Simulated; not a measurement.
Computed results, one entry a study.

**Anharmonic phonons and stability of Be2C (Fm-3m)**

The structure is cubic, space group Fm-3m (No. 225). Conventional cell: a = 4.328 Å, b = 4.328 Å, c = 4.328 Å, α = 90.00°, β = 90.00°, γ = 90.00°. Be has 4 C at 1.87 Å nearest. Nearest to C lie 8 Be at 1.87 Å. Farther neighbours are not listed.

* method: DFT PBE, scalar-relativistic, plane waves, PAW
* program: unnamed code
* settings of one run: cutoff 420 eV, 6×6×6 k-mesh, fixed occupations, temperatures (50, 200, 400, 1200) K, max frames 128, frequency error target 2 cm⁻¹ or %, atoms in the supercell 81, 3×3×3 supercell
* cost: 4 runs, 7.2 min in all on 1 × NVIDIA GB200 with 18 threads of Arm Neoverse V2, shared host (the runs of this entry)
* notes: The database entry behind the starting cell differs from later determinations by our own check (0.1 to 0.3 % short, probably kX units). The program’s warnings: phonon interpolation lacks dipole term. The pressure column includes -0.042 GPa of the lattice at rest on the supercell’s coarser k-mesh; in the Gaussian the ions’ motion adds +9.38 GPa at 1200 K, from the supercell’s own modes alone. The cell is held fixed, the 81-atom supercell samples only its own wavevectors, and LO–TO splitting and linewidths are not included; the verdicts are statistical.
* 50 K: stable; softest mode 346 cm⁻¹ (harmonic 346); pressure 3.37 GPa
* 200 K: stable; softest mode 345 cm⁻¹ (harmonic 346); pressure 3.48 GPa
* 400 K: stable; softest mode 342 cm⁻¹ (harmonic 346); pressure 4.25 GPa
* 1200 K: stable; softest mode 331 cm⁻¹ (harmonic 346); pressure 9.34 GPa

At fixed cell Be2C is judged stable at 50 K, stable at 200 K, stable at 400 K and stable at 1200 K. The crystal is harmonically stable on these wavevectors; at fixed cell its lowest frequency is 346 cm⁻¹ in the harmonic picture and 331 cm⁻¹ from the free energy at 1200 K.

[Hosts, paths, dates, database ids (printed as entryN), source tags and the programs' standing remarks are cut or masked in the printed files.]

[A step with changed settings may run another functional than the one named; its input shows which.]

[Pressures of single members of a volume series are the stress at the run's cutoff; with an incomplete basis they can lie off −dE/dV of the same runs, and they are not shown converged.]
